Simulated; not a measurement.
# One crystal, many levels of theory: Ga2O3 (R-3c), part 2 of 3

Aim: the gap of Ga2O3 (R-3c) at several levels of theory on one structure, with the time that each takes.

Density functionals, hybrids and G0W0, plane waves, PAW. Known limits of the many-body steps: finite bands, screening cutoff and k mesh; no spin-orbit coupling in G0W0; d shells not analysed.

So far. Step 5 (r2SCAN on the 6×6×6 mesh): Over mesh and listed points the gap is 3.482 eV, from k = (0.000, 0.167, -0.167) to k = Γ. The least direct gap found is 3.736 eV, at k = Γ. r2SCAN against PBE: 3.482 − 2.788 = +0.694 eV. The runs also differ in plane-wave cutoff (420 eV and 500 eV), so how much of this comes from the functional alone is not known. Step 6 (HSE06 on the 4×4×4 mesh): Over mesh and listed points the gap is 4.548 eV, from k = (0.000, 0.167, -0.167) to k = Γ.

In doubt: masses and optical values from hybrid runs of this build are listed as unsure (step 10), which bears on the screening that GW takes from such a start.

## 7. PBE0 on the 4×4×4 mesh

PBE0 mixes in a quarter of exact exchange at all distances.

This step: DFT, PBE0, plane waves, PAW.

Input file input.yaml:

```yaml
crystal:
  lattice:
    - [2.4986991939, 1.4426246522, 4.4835497685]
    - [-2.4986991939, 1.4426246522, 4.4835497685]
    - [0.0, -2.8852493044, 4.4835497685]
  atoms:
    - { symbol: Ga, position: [0.85558558, 0.85558558, 0.85558558] }
    - { symbol: Ga, position: [0.64441442, 0.64441442, 0.64441442] }
    - { symbol: Ga, position: [0.14441442, 0.14441442, 0.14441442] }
    - { symbol: Ga, position: [0.35558558, 0.35558558, 0.35558558] }
    - { symbol: O, position: [0.75, 0.44683282, 0.05316718] }
    - { symbol: O, position: [0.44683282, 0.05316718, 0.75] }
    - { symbol: O, position: [0.05316718, 0.75, 0.44683282] }
    - { symbol: O, position: [0.25, 0.55316718, 0.94683282] }
    - { symbol: O, position: [0.94683282, 0.25, 0.55316718] }
    - { symbol: O, position: [0.55316718, 0.94683282, 0.25] }
kpoints:
  mp_grid: { grid: [4, 4, 4] }
  band_path:
    path:
      - [0.0, 0.0, 0.0]
      - [0.5, 0.5, 0.5]
      - [0.76431389, 0.23568611, 0.5]
      - [0.5, -0.23568611, 0.23568611]
      - [0.5, 0.0, 0.0]
      - [0.36784305, -0.36784305, 0.0]
      - [0.63215695, 0.0, 0.36784305]
      - [0.5, 0.0, 0.5]
      - [0.0, 0.1666666667, -0.1666666667]
    npoints: 1
hamiltonian:
  xc: pbe0
scf:
  occupations: { method: fixed }
  n_extra_bands: 7
output:
  eigenvalues: true
```

On the command line:

```console
dft run input.yaml --threads 3 --pin off --max-ram 92160MiB --backend cuda --events-out ev --progress --plain --runs-dir out --devices 1 --max-vram 13GiB  # rebuilt from the run's record
```

Numbers of over 12 decimals in the logs are rounded to 6 here.

The log of the run:

```text
[...]
GPUs: using 1 of 1 available (devices: 1).
[...]
GPU FFT provider: cuFFT
GPU libraries: cuBLAS 13.8.2, cuFFT 12.4.0, cuSOLVER 12.3.4
Crystal: 10 atoms, lattice volume = 96.971 Å³
Basis set: ecut = 420 eV, 1899 PW (Γ)
Bands: 51, of which v1, the nominal top of the filled ones, is band 44 counted from 1 (43 counted from 0)
Symmetry: 12 space group operations
[...]
k-points: 13 of 64
[...]
Fermi energy:    7.472265 eV
[...]
--- Band table (eV; the first three rows and the last of 13) ---
  k-point 0: bands = [... 40 lower, 7.2000, 7.2452, 7.2770, 7.2770, 12.7886, 16.9919, 16.9922, 19.3493, ... 3 higher]
  k-point 1: bands = [... 40 lower, 6.8599, 6.9800, 7.3190, 7.4723, 14.3993, 16.7828, 17.6201, 18.5500, ... 3 higher]
  k-point 2: bands = [... 40 lower, 6.4682, 6.4682, 7.3500, 7.3500, 16.6435, 16.6435, 16.9904, 16.9904, ... 3 higher]
  k-point 12: bands = [... 40 lower, 7.2192, 7.2192, 7.2192, 7.2192, 16.0228, 16.0228, 18.2172, 18.2172, ... 3 higher]
[key lines of the parts left out:]
Free energy (F): -18541.842441 eV
```

It took 40 s on 1 × NVIDIA H100 80GB HBM3 (shared by 6 runs) with 3 threads of AMD EPYC 7R13 (Zen 3), shared host; peak memory 1.5 GiB; 64 s of CPU time.

This step gave:

```yaml
gap: 5.264 eV
valence_top_at: k = (0.000, 0.167, -0.167)
conduction_bottom_at: Γ
least_direct_gap: 5.512 eV
exact_exchange_fraction: 0.25
```

Over mesh and listed points the gap is 5.264 eV, from k = (0.000, 0.167, -0.167) to k = Γ. The least direct gap found is 5.512 eV, at k = Γ. On the 4×4×4 mesh alone the same run gives 5.316 eV, so that mesh misses an edge of PBE0: 5.316 − 5.264 = +0.052 eV. PBE0 against HSE06: 5.264 − 4.548 = +0.716 eV, with the same mesh, files and cutoff, and both edges at the same k points.

## 8. DDH-PBE0 on the 4×4×4 mesh

The input asks for a share of exact exchange of one over the crystal's ε∞, which the program works out first.

This step: DFT, dielectric-dependent PBE0 (fraction 1/eps_inf of PBE), plane waves, PAW.

input.yaml: that of step 7 with these lines changed.

```diff
@@ -16,2 +16,3 @@
     - { symbol: O, position: [0.55316718, 0.94683282, 0.25] }
+  host: atoms
 kpoints:
@@ -31,3 +32,6 @@
 hamiltonian:
-  xc: pbe0
+  xc:
+    exchange: pbe
+    correlation: pbe
+    exx: { coeff: inverse_dielectric }
 scf:
@@ -37 +41,5 @@
   eigenvalues: true
+  write_density: true
+  write_potential: true
+  elf: true
+  volumetric_format: npy
```

The log of the run:

```text
[...]
the fraction of exact exchange is that of a crystal of Ga4O6
GPUs: using 1 of 1 available (devices: 1).
[...]
a weight of exact exchange comes from the crystal, and the text's number only plans the run
Solving k-mesh 4×4×4 for the fraction of exact exchange
[...]
Fermi energy:    7.612776 eV
[...]
--- Band table (eV; the first three rows and the last of 13) ---
  k-point 0: bands = [... 40 lower, 7.3401, 7.3813, 7.4164, 7.4164, 12.7117, 16.8911, 16.9051, 19.2395, ... 3 higher]
  k-point 1: bands = [... 40 lower, 7.0035, 7.1191, 7.4597, 7.6128, 14.3204, 16.6850, 17.5217, 18.4464, ... 3 higher]
  k-point 2: bands = [... 40 lower, 6.6135, 6.6135, 7.4914, 7.4914, 16.5484, 16.5484, 16.8950, 16.8950, ... 3 higher]
  k-point 12: bands = [... 40 lower, 7.3592, 7.3592, 7.3592, 7.3592, 15.9342, 15.9342, 18.1150, 18.1150, ... 3 higher]
[key lines of the parts left out:]
Free energy (F): -18541.629405 eV
```

Wall time 58 s (1 × NVIDIA H100 80GB HBM3 (shared by 6 runs) with 3 threads); peak memory 1.7 GiB.

Numbers from this step:

| Property | Result |
| --- | --- |
| gap | 5.048 eV |
| valence top at | k = (0.000, 0.167, -0.167) |
| conduction bottom at | Γ |
| least direct gap | 5.295 eV |
| exact-exchange fraction | 0.2289 |

Over mesh and listed points the gap is 5.048 eV, from k = (0.000, 0.167, -0.167) to k = Γ. The least direct gap found is 5.295 eV, at k = Γ. On the 4×4×4 mesh alone the same run gives 5.099 eV, so that mesh misses an edge of DDH-PBE0: 5.099 − 5.048 = +0.051 eV. DDH-PBE0 against PBE0: 5.048 − 5.264 = −0.216 eV, with the same mesh, files and cutoff, and both edges at the same k points.

## 9. G0W0@PBE, 4×4×4 mesh, 445 empty bands, screening to 160 eV

G0W0 replaces the xc potential by a self-energy built once from the orbitals of the start. Levels are corrected in the window of bands that the input names, at points of the mesh.

This step: G0W0 on PBE, plane waves, PAW.

Input file input.yaml:

```yaml
crystal:
  lattice:
    - [2.4986991939, 1.4426246522, 4.4835497685]
    - [-2.4986991939, 1.4426246522, 4.4835497685]
    - [0.0, -2.8852493044, 4.4835497685]
  atoms:
    - { symbol: Ga, position: [0.85558558, 0.85558558, 0.85558558] }
    - { symbol: Ga, position: [0.64441442, 0.64441442, 0.64441442] }
    - { symbol: Ga, position: [0.14441442, 0.14441442, 0.14441442] }
    - { symbol: Ga, position: [0.35558558, 0.35558558, 0.35558558] }
    - { symbol: O, position: [0.75, 0.44683282, 0.05316718] }
    - { symbol: O, position: [0.44683282, 0.05316718, 0.75] }
    - { symbol: O, position: [0.05316718, 0.75, 0.44683282] }
    - { symbol: O, position: [0.25, 0.55316718, 0.94683282] }
    - { symbol: O, position: [0.94683282, 0.25, 0.55316718] }
    - { symbol: O, position: [0.55316718, 0.94683282, 0.25] }
kpoints:
  mp_grid: { grid: [4, 4, 4] }
hamiltonian:
  xc: pbe
scf:
  occupations: { method: fixed }
gw:
  n_empty_bands: 445
  ecut_chi: 160.0
  qp_bands: [v3, c3]
  qp_kpoints: band_edges
  screening: { model: contour_deformation }
```

The log of the run:

```text
GPUs: using 1 of 1 available (devices: 1).
[...]
GPU FFT provider: cuFFT
GPU libraries: cuBLAS 13.8.2, cuFFT 12.4.0, cuSOLVER 12.3.4
Crystal: 10 atoms, lattice volume = 96.971 Å³
Basis set: ecut = 420 eV, 1899 PW (Γ)
Bands: 54, of which v1, the nominal top of the filled ones, is band 44 counted from 1 (43 counted from 0)
Symmetry: 12 space group operations
[...]
k-points: 13 of 64
[...]
1    43      8.9579   -27.2555     4.6164   -21.7332  0.7678     8.0422     8.0520  root
[...]
12    44      8.8499   -27.6093     4.5715   -22.1203  0.7693     7.9225     7.9324  root
    12    45     14.9936   -13.6976    -4.1700   -18.9515  0.8116    16.0877    16.0775  root
    12    46     14.9936   -13.6976    -4.1700   -18.9515  0.8116    16.0877    16.0775  root
    12    47     17.0054   -11.5408    -4.9717   -17.6870  0.8141    18.1942    18.1799  root
[key lines of the parts left out:]
SCF converged after 6 iterations
Free energy (F): -18539.725587 eV
Fermi energy:    9.108500 eV
```

The job ended after 35 s (1 × NVIDIA H100 80GB HBM3 (shared by 6 runs) with 3 threads; peak memory 1.8 GiB).

Numbers from this step:

| Item | Value |
| --- | --- |
| bands summed | 489 |
| RPA ε∞ on this mesh (eigenvalues) | 4.174, 4.298, 4.298 |
| plane waves in the screening matrix | 453 |
| G0W0 gap over the corrected points | 4.551 eV |
| k of the valence top | 0, 0, 0.25 |
| k of the conduction bottom | 0, 0, 0 |
| starting gap on the mesh | 2.828 eV |
| Z at the valence top | 0.7683 |
| Z at the conduction bottom | 0.8295 |
| least direct G0W0 gap over the corrected points | 4.749 eV |

Over all 13 irreducible mesh points the G0W0 gap is 4.551 eV, from k = (0.000, 0.000, 0.250) to k = Γ. The PBE gap of this run on the mesh is 2.828 eV. The two states that bound the G0W0 gap lie that far apart at the start, so the correction of the gap is 4.551 − 2.828 = +1.723 eV.

## 10. G0W0@HSE06, 4×4×4 mesh, 207 empty bands, screening to 96 eV

This step: G0W0 on HSE06, plane waves, PAW.

input.yaml: that of step 9 with these lines changed.

```diff
@@ -19,3 +19,3 @@
 hamiltonian:
-  xc: pbe
+  xc: hse06
 scf:
@@ -23,4 +23,4 @@
 gw:
-  n_empty_bands: 445
-  ecut_chi: 160.0
+  n_empty_bands: 207
+  ecut_chi: 96
   qp_bands: [v3, c3]
```

The log of the run:

```text
GPUs: using 1 of 1 available (devices: 1).
[...]
GPU FFT provider: cuFFT
GPU libraries: cuBLAS 13.8.2, cuFFT 12.4.0, cuSOLVER 12.3.4
Crystal: 10 atoms, lattice volume = 96.971 Å³
Basis set: ecut = 420 eV, 1899 PW (Γ)
Bands: 54, of which v1, the nominal top of the filled ones, is band 44 counted from 1 (43 counted from 0)
Symmetry: 12 space group operations
[...]
k-points: 13 of 64
[...]
1    42      7.3785   -26.7465     4.2861   -22.5249  0.8063     7.4430     7.4430  root
     1    43      7.7175   -27.1734     4.3769   -22.8753  0.8058     7.7962     7.7963  root
[...]
12    44      7.6163   -27.4822     4.3310   -23.2146  0.8071     7.6796     7.6797  root
    12    45     15.6608   -12.8406    -3.7826   -17.6650  0.8444    16.7085    16.7026  root
    12    46     15.6608   -12.8406    -3.7826   -17.6650  0.8444    16.7085    16.7026  root
    12    47     17.8526   -10.4858    -4.3619   -15.8593  0.8482    18.8707    18.8643  root
[key lines of the parts left out:]
Free energy (F): -18541.155896 eV
Fermi energy:    7.869266 eV
```

The job ended after 60 s (1 × NVIDIA H100 80GB HBM3 (shared by 6 runs) with 3 threads; peak memory 1.9 GiB).

Numbers from this step:

| Quantity | Value |
| --- | --- |
| bands summed | 251 |
| RPA ε∞ on this mesh (eigenvalues) | 3.362, 3.467, 3.467 |
| plane waves in the screening matrix | 193 |
| G0W0 gap over the corrected points | 5.347 eV |
| k of the valence top | 0, 0, 0.25 |
| k of the conduction bottom | 0, 0, 0 |
| starting gap on the mesh | 4.599 eV |
| Z at the valence top | 0.8062 |
| Z at the conduction bottom | 0.8582 |
| least direct G0W0 gap over the corrected points | 5.542 eV |

Over all 13 irreducible mesh points the G0W0 gap is 5.347 eV, from k = (0.000, 0.000, 0.250) to k = Γ. The HSE06 gap of this run on the mesh is 4.599 eV. The two states that bound the G0W0 gap lie that far apart at the start, so the correction of the gap is 5.347 − 4.599 = +0.748 eV. G0W0@HSE06 against G0W0@PBE with 251 bands (a further run, in the table below): 5.347 − 4.476 = +0.871 eV, with the same mesh, files and cutoffs, and both edges at the same k points.

## 11. G0W0@r2SCAN, 4×4×4 mesh, 207 empty bands, screening to 96 eV

This step: G0W0 on r2SCAN, plane waves, PAW.

input.yaml: that of step 10 with these lines changed.

```diff
@@ -19,3 +19,3 @@
 hamiltonian:
-  xc: hse06
+  xc: r2scan
 scf:
```

The log of the run:

```text
GPUs: using 1 of 1 available (devices: 1).
[...]
GPU FFT provider: cuFFT
GPU libraries: cuBLAS 13.8.2, cuFFT 12.4.0, cuSOLVER 12.3.4
Crystal: 10 atoms, lattice volume = 96.971 Å³
Basis set: ecut = 500 eV, 2429 PW (Γ), exchange–correlation on 160×160×160 points (64 copies of the dense FFT grid, shifted against one another)
Bands: 54, of which v1, the nominal top of the filled ones, is band 44 counted from 1 (43 counted from 0)
[...]
1    43      8.5224   -27.2890     4.6620   -22.2322  0.7871     8.1260     8.1275  root
[...]
12    44      8.4136   -27.6437     4.6169   -22.6202  0.7885     8.0055     8.0070  root
    12    45     15.2943   -13.2192    -3.8915   -18.3844  0.8283    16.5799    16.5680  root
    12    46     15.2943   -13.2192    -3.8915   -18.3844  0.8283    16.5799    16.5680  root
    12    47     17.4189   -11.1001    -4.5523   -16.9552  0.8298    18.7363    18.7217  root
[key lines of the parts left out:]
SCF converged after 7 iterations
Free energy (F): -18577.660834 eV
Fermi energy:    8.673679 eV
```

It took 27 s on 1 × NVIDIA H100 80GB HBM3 (shared by 6 runs) with 3 threads; peak memory 1.5 GiB.

This step gave:

| Quantity | Value |
| --- | --- |
| bands summed | 251 |
| RPA ε∞ on this mesh (eigenvalues) | 3.731, 3.860, 3.860 |
| plane waves in the screening matrix | 193 |
| G0W0 gap over the corrected points | 4.873 eV |
| k of the valence top | 0, 0, 0.25 |
| k of the conduction bottom | 0, 0, 0 |
| starting gap on the mesh | 3.524 eV |
| Z at the valence top | 0.7877 |
| Z at the conduction bottom | 0.8449 |
| least direct G0W0 gap over the corrected points | 5.068 eV |

Over all 13 irreducible mesh points the G0W0 gap is 4.873 eV, from k = (0.000, 0.000, 0.250) to k = Γ. The r2SCAN gap of this run on the mesh is 3.524 eV. The two states that bound the G0W0 gap lie that far apart at the start, so the correction of the gap is 4.873 − 3.524 = +1.349 eV. G0W0@r2SCAN against G0W0@HSE06 with 251 bands: 4.873 − 5.347 = −0.474 eV. The runs also differ in plane-wave cutoff (420 eV and 500 eV), so how much of this comes from the start alone is not known.

[end of part 2 of 3]

[Paths, hosts, dates, memory and timing lines, banners, echoed tables and standing remarks are left out of the program output.]

[Logs are printed without paths, hosts, clocks, repeated set-up lines and the standing remarks that a program may print on its own settings, such as how far it seeks lower states.]

[Runs of the session that timed out or met a known fault of the program may be left out.]

[Cells called generated may have been cut or substituted from an entry of the Crystallography Open Database or the Materials Project.]

[Hosts, paths, dates, database ids (printed as entryN), source tags and the programs' standing remarks are cut or masked in the printed files.]

[Where an RPA ε∞ is given, it is that of the G0W0 mesh and is not shown converged in it. Names of k-points follow the symmetry that the program found, which can be lower than the space group named. Band edges on a path are those of the sampled points; other points can move an edge, and change direct to indirect where valleys lie close.]

[Hybrid gaps are those of their k-mesh and are not shown converged in it.]
